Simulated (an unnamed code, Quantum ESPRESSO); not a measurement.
## LaHg (Pm-3m): faulty phonon inputs

Wanted: the program's answer to mistakes in the inputs for LaHg (Pm-3m).

Method: DFT LDA, scalar-relativistic, plane waves, JTH PAW pseudopotentials, in Quantum ESPRESSO 7.5.

## Step 1: The starting structure

The structure is cubic, space group Pm-3m (No. 221). Conventional cell: a = 3.802 Å, b = 3.802 Å, c = 3.802 Å, α = 90.00°, β = 90.00°, γ = 90.00°. Nearest to La lie 8 Hg at 3.29 Å. Nearest to Hg lie 8 La at 3.29 Å. Farther neighbours are not listed.

As a file:

```cif
data_structure
_symmetry_space_group_name_H-M 'Pm-3m'
_symmetry_Int_Tables_number 221
_cell_length_a 3.8016
_cell_length_b 3.8016
_cell_length_c 3.8016
_cell_angle_alpha 90.000
_cell_angle_beta 90.000
_cell_angle_gamma 90.000
_cell_volume 54.94
loop_
_atom_site_label
_atom_site_type_symbol
_atom_site_symmetry_multiplicity
_atom_site_Wyckoff_symbol
_atom_site_fract_x
_atom_site_fract_y
_atom_site_fract_z
_atom_site_occupancy
La1 La 1 b 0.50000 0.50000 0.50000 1
Hg1 Hg 1 a 0.00000 0.00000 0.00000 1
```

## Step 2: Self-consistent run for the response

The response is built on this ground state, so it is converged far tighter than an energy would need. Occupations are smeared.

Input file scf.in:

```
 &control
    calculation='scf',
    prefix='x',
    outdir='./tmp',
    pseudo_dir='./pseudo',
    tprnfor=.true.,
    tstress=.true.,
 /
 &system
    ibrav=0,
    nat=2,
    ntyp=2,
    ecutwfc=40.0,
    ecutrho=200.0,
    occupations='smearing',
    smearing='mv',
    degauss=0.02,
 /
 &electrons
    conv_thr=1.0d-12,
    mixing_beta=0.7,
    electron_maxstep=100,
 /
ATOMIC_SPECIES
 La    138.9055  La.upf
 Hg    200.5920  Hg.upf
CELL_PARAMETERS angstrom
     3.801569880    0.000000000    0.000000000
     0.000000000    3.801569880    0.000000000
     0.000000000    0.000000000    3.801569880
ATOMIC_POSITIONS crystal
 La     0.500000000   0.500000000   0.500000000
 Hg     0.000000000   0.000000000   0.000000000
K_POINTS automatic
 8 8 8 0 0 0
```

On the command line:

```console
$ OMP_NUM_THREADS=1 mpirun -n 4 pw.x -nk 4 -in scf.in > scf.out
```

The log of the run:

```text
[banners, grids, parts of the stress and lines that vanish by symmetry left out]
Program PWSCF v.7.5
     file La.upf: wavefunction(s)  5S 6S 5P 0P 5D 0D 4F 0F renormalized
     file Hg.upf: wavefunction(s)  6S 0S 6P 0P 5D 0D renormalized
[...]
kinetic-energy cutoff     =      40.0000  Ry
     charge density cutoff     =     200.0000  Ry
     scf convergence threshold =      1.0E-12
[...]
Exchange-correlation= SLA PW NOGX NOGC
                           (   1   4   0   0   0   0   0)
[...]
48 Sym. Ops., with inversion, found
[...]
number of k points=    35  Marzari-Vanderbilt smearing, width (Ry)=  0.0200
[...]
c_bands:  1 eigenvalues not converged
     c_bands:  1 eigenvalues not converged
     c_bands:  1 eigenvalues not converged
[...]
End of self-consistent calculation
[...]
the Fermi energy is    12.9451 ev
!    total energy              =   -1229.02371732 Ry
[...]
convergence has been achieved in  12 iterations
[...]
atom    1 type  1   force =     0.00000000    0.00000000    0.00000000
     atom    2 type  2   force =     0.00000000    0.00000000    0.00000000
     Total force =     0.000000     Total SCF correction =     0.000000
[...]
total   stress  (Ry/bohr**3)                   (kbar)     P=        0.02
[...]
XML data file, charge density, pseudopotentials, collected wavefunctions

   JOB DONE.
```

Wall time 21 s (4 MPI ranks of Arm Neoverse N1, shared host).

Numbers from this step:

```yaml
volume_per_atom: 27.47 Å³
pressure: 0.002 GPa
gap_on_the_k_mesh: 0 eV
```

The cell stands at 0.002 GPa, close enough for phonons.

## Step 3: Zone-centre response

At q = 0 one unit cell holds all displacements; symmetry groups them into irreducible representations that are solved one by one. With smeared occupations no response to a homogeneous field can be asked.

Input file ph.in:

```
phonons
 &inputph
    prefix='x',
    outdir='./tmp',
    fildyn='g.dyn',
    tr2_ph=1.0d-18,
    alpha_mix(1)=0.4,
    nmix_ph=8,
 /
0.000000000 0.000000000 0.000000000
```

On the command line:

```console
$ OMP_NUM_THREADS=1 mpirun -n 4 ph.x -nk 4 -in ph.in > ph.out
```

The log of the run:

```text
[banners, grids, parts of the stress and lines that vanish by symmetry left out]
[banner, memory and clock lines left out]
Program PHONON v.7.5

     ./tmp/x.save/

     file La.upf: wavefunction(s)  5S 6S 5P 0P 5D 0D 4F 0F renormalized
     file Hg.upf: wavefunction(s)  6S 0S 6P 0P 5D 0D renormalized

     IMPORTANT: XC functional enforced from input :
     Exchange-correlation= PW
                           (   1   4   0   0   0   0   0)
     Any further DFT definition will be discarded
     Please, verify this is what you really want

     G-vector sticks info

     Check: negative core charge=   -0.000009
     Reading collected, re-writing distributed wavefunctions in ./tmp/

     Number and degeneracy of irreps per q-point
       N         xq(1)         xq(2)         xq(3)   N irreps
       1   0.000000000   0.000000000   0.000000000       2
        3   3

     Calculation of q =    0.0000000   0.0000000   0.0000000

     phonons

     bravais-lattice index     =            0
     lattice parameter (alat)  =       7.1839  a.u.
     unit-cell volume          =     370.7537 (a.u.)^3
     number of atoms/cell      =            2
     number of atomic types    =            2
     kinetic-energy cut-off    =      40.0000  Ry
     charge density cut-off    =     200.0000  Ry
     convergence threshold     =      1.0E-18
     beta                      =       0.4000
     number of iterations used =            8
     Exchange-correlation= PW
                           (   1   4   0   0   0   0   0)

     celldm(1)=    7.18393  celldm(2)=    0.00000  celldm(3)=    0.00000
     celldm(4)=    0.00000  celldm(5)=    0.00000  celldm(6)=    0.00000

     crystal axes: (cart. coord. in units of alat)
               a(1) = (  1.0000  0.0000  0.0000 )
               a(2) = (  0.0000  1.0000  0.0000 )
               a(3) = (  0.0000  0.0000  1.0000 )

     reciprocal axes: (cart. coord. in units 2 pi/alat)
               b(1) = (  1.0000  0.0000  0.0000 )
               b(2) = (  0.0000  1.0000  0.0000 )
               b(3) = (  0.0000  0.0000  1.0000 )

     Atoms inside the unit cell:

     Cartesian axes

     site n.  atom      mass           positions (alat units)
        1  La    138.9055   tau(    1) = (    0.50000    0.50000    0.50000  )
        2  Hg    200.5920   tau(    2) = (    0.00000    0.00000    0.00000  )

     Computing dynamical matrix for
                    q = (   0.0000000   0.0000000   0.0000000 )

     49 Sym.Ops. (with q -> -q+G )

     G cutoff =  261.4532  (  17773 G-vectors)     FFT grid: ( 36, 36, 36)
     G cutoff =  209.1626  (  12797 G-vectors)  smooth grid: ( 30, 30, 30)

     number of k points=    35  Marzari-Vanderbilt smearing, width (Ry)=  0.0200
                       cart. coord. in units 2pi/alat
        k(    1) = (   0.0000000   0.0000000   0.0000000), wk =   0.0039062
        k(    2) = (   0.0000000   0.0000000   0.1250000), wk =   0.0234375
        k(    3) = (   0.0000000   0.0000000   0.2500000), wk =   0.0234375
        [... further k-points left out ...]

     PseudoPot. # 1 for La read from file:
     ./pseudo/La.upf
     Pseudo is Projector augmented-wave + core cor, Zval = 11.0
     Shape of augmentation charge: SINC**2
     Using radial grid of 1101 points,  8 beta functions with:
                l(1) =   0
                l(2) =   0
                l(3) =   1
                l(4) =   1
                l(5) =   2
                l(6) =   2
                l(7) =   3
                l(8) =   3
     Q(r) pseudized with 0 coefficients

     PseudoPot. # 2 for Hg read from file:
     ./pseudo/Hg.upf
     Pseudo is Projector augmented-wave + core cor, Zval = 12.0
     Shape of augmentation charge: SINC**2
     Using radial grid of 1128 points,  6 beta functions with:
                l(1) =   0
                l(2) =   0
                l(3) =   1
                l(4) =   1
                l(5) =   2
                l(6) =   2
     Q(r) pseudized with 0 coefficients

     Mode symmetry, O_h (m-3m)  point group:

     Atomic displacements:
     There are    2 irreducible representations

     Representation     1      3 modes -  To be done

     Representation     2      3 modes -  To be done

     Alpha used in Ewald sum =   1.9000

     Representation #   1 modes #   1   2   3

     Self-consistent Calculation
      thresh= 1.000E-02 alpha_mix =  0.400 |ddv_scf|^2 =  2.330E-06
      thresh= 1.527E-04 alpha_mix =  0.400 |ddv_scf|^2 =  4.852E-08
      thresh= 2.203E-05 alpha_mix =  0.400 |ddv_scf|^2 =  2.975E-09
      thresh= 5.454E-06 alpha_mix =  0.400 |ddv_scf|^2 =  9.885E-11
      thresh= 9.942E-07 alpha_mix =  0.400 |ddv_scf|^2 =  7.041E-13
      thresh= 8.391E-08 alpha_mix =  0.400 |ddv_scf|^2 =  1.224E-13
      thresh= 3.498E-08 alpha_mix =  0.400 |ddv_scf|^2 =  2.045E-15
      thresh= 4.522E-09 alpha_mix =  0.400 |ddv_scf|^2 =  2.252E-18
      thresh= 1.501E-10 alpha_mix =  0.400 |ddv_scf|^2 =  6.041E-19

     End of self-consistent calculation

     Convergence has been achieved

     Representation #   2 modes #   4   5   6

     Self-consistent Calculation
      thresh= 1.000E-02 alpha_mix =  0.400 |ddv_scf|^2 =  9.040E-07
      thresh= 9.508E-05 alpha_mix =  0.400 |ddv_scf|^2 =  1.209E-08
      thresh= 1.099E-05 alpha_mix =  0.400 |ddv_scf|^2 =  1.462E-09
      thresh= 3.823E-06 alpha_mix =  0.400 |ddv_scf|^2 =  5.880E-11
      thresh= 7.668E-07 alpha_mix =  0.400 |ddv_scf|^2 =  1.302E-12
      thresh= 1.141E-07 alpha_mix =  0.400 |ddv_scf|^2 =  5.003E-14
      thresh= 2.237E-08 alpha_mix =  0.400 |ddv_scf|^2 =  2.857E-15
      thresh= 5.345E-09 alpha_mix =  0.400 |ddv_scf|^2 =  7.452E-18
      thresh= 2.730E-10 alpha_mix =  0.400 |ddv_scf|^2 =  1.436E-18
      thresh= 1.199E-10 alpha_mix =  0.400 |ddv_scf|^2 =  1.270E-20

     End of self-consistent calculation

     Convergence has been achieved

     Number of q in the star =    1
     List of q in the star:
          1   0.000000000   0.000000000   0.000000000

     Diagonalizing the dynamical matrix

     q = (    0.000000000   0.000000000   0.000000000 )

 **************************************************************************
     freq (    1) =      -0.018196 [THz] =      -0.606969 [cm-1]
     freq (    2) =      -0.018196 [THz] =      -0.606969 [cm-1]
     freq (    3) =      -0.018196 [THz] =      -0.606969 [cm-1]
     freq (    4) =       2.534042 [THz] =      84.526537 [cm-1]
     freq (    5) =       2.534042 [THz] =      84.526537 [cm-1]
     freq (    6) =       2.534042 [THz] =      84.526537 [cm-1]
 **************************************************************************

     Mode symmetry, O_h (m-3m)  point group:

     freq (   1-   3) =         -0.6  [cm-1]   --> T_1u G_15  G_4- I
     freq (   4-   6) =         84.5  [cm-1]   --> T_1u G_15  G_4- I
```

It took 3.6 min on 4 MPI ranks.

Numbers from this step:

```yaml
largest_acoustic_frequency_at_the_zone_centre_before_the_sum_rule: -0.61 cm⁻¹
highest_optical_zone_centre_mode_no_lo_to_term: 84.53 cm⁻¹
lowest_optical_zone_centre_mode: 84.53 cm⁻¹
```

Optical modes; normalised displacements of the dynamical-matrix file. Modes at Γ, with each element's share of the kinetic energy:

```
mode  frequency (cm⁻¹)  symmetry  La %  Hg %
   1              84.5       T1u    59    41
   2              84.5       T1u    59    41
   3              84.5       T1u    59    41
```

Displacements in mode 1 (84.5 cm⁻¹), the largest set to 1:
```
La1  0.00  0.00 -1.00
Hg2  0.00  0.00  0.69
```

The acoustic modes at Γ come out as far as 0.6 cm⁻¹ from zero, where they should vanish, a small numerical error.

## Step 4: Zone-centre response: a field response of a metal

A fault is put into the input on purpose.

It starts from a fresh copy of the ground state of step 2.

Changes to ph.in since step 3:

```diff
@@ -4,4 +4,5 @@
     outdir='./tmp',
-    fildyn='g.dyn',
+    fildyn='b.dyn',
     tr2_ph=1.0d-18,
+    epsil=.true.,
     alpha_mix(1)=0.4,
```

The log of the run:

```text
[banner, memory and clock lines left out]
Program PHONON v.7.5

     ./tmp/x.save/

     file La.upf: wavefunction(s)  5S 6S 5P 0P 5D 0D 4F 0F renormalized
     file Hg.upf: wavefunction(s)  6S 0S 6P 0P 5D 0D renormalized

     IMPORTANT: XC functional enforced from input :
     Exchange-correlation= PW
                           (   1   4   0   0   0   0   0)
     Any further DFT definition will be discarded
     Please, verify this is what you really want

     G-vector sticks info

     Check: negative core charge=   -0.000009
     Reading collected, re-writing distributed wavefunctions in ./tmp/
[abort message of the MPI launcher left out]

 %%%%%%%%%%%%%%%%%%%%%%%%%%%%%%%%%%%%%%%%%%%%%%%%%%%%%%%%%%%%%%%%%%%%%%%%%%%%%%
     Error in routine phq_readin (1):
     no elec. field with metals
 %%%%%%%%%%%%%%%%%%%%%%%%%%%%%%%%%%%%%%%%%%%%%%%%%%%%%%%%%%%%%%%%%%%%%%%%%%%%%%

     stopping ...
[abort message of the MPI launcher left out]

```

Run time: 2.2 s. Hardware: 4 MPI ranks.

The program refused the input: “Error in routine phq_readin (1): no elec. field with metals”.

The fault: a field response of a metal.

A metal screens a static field, so ε∞ and Born charges aren't defined; the key has to go.

## Step 5: Results

| Quantity | Value |
| --- | --- |
| A field response of a metal (ph.x) | refused: Error in routine phq_readin (1): no elec. field with metals |

What this shows: An error message ends the chain for a field response of a metal.

[Host names and launcher messages were left out of these logs when they were recorded.]

[Logs are printed without paths, hosts, clocks, repeated set-up lines and the standing remarks that a program may print on its own settings, such as how far it seeks lower states.]

[Hosts, paths, dates, database ids (printed as entryN), source tags and the programs' standing remarks are cut or masked in the printed files.]
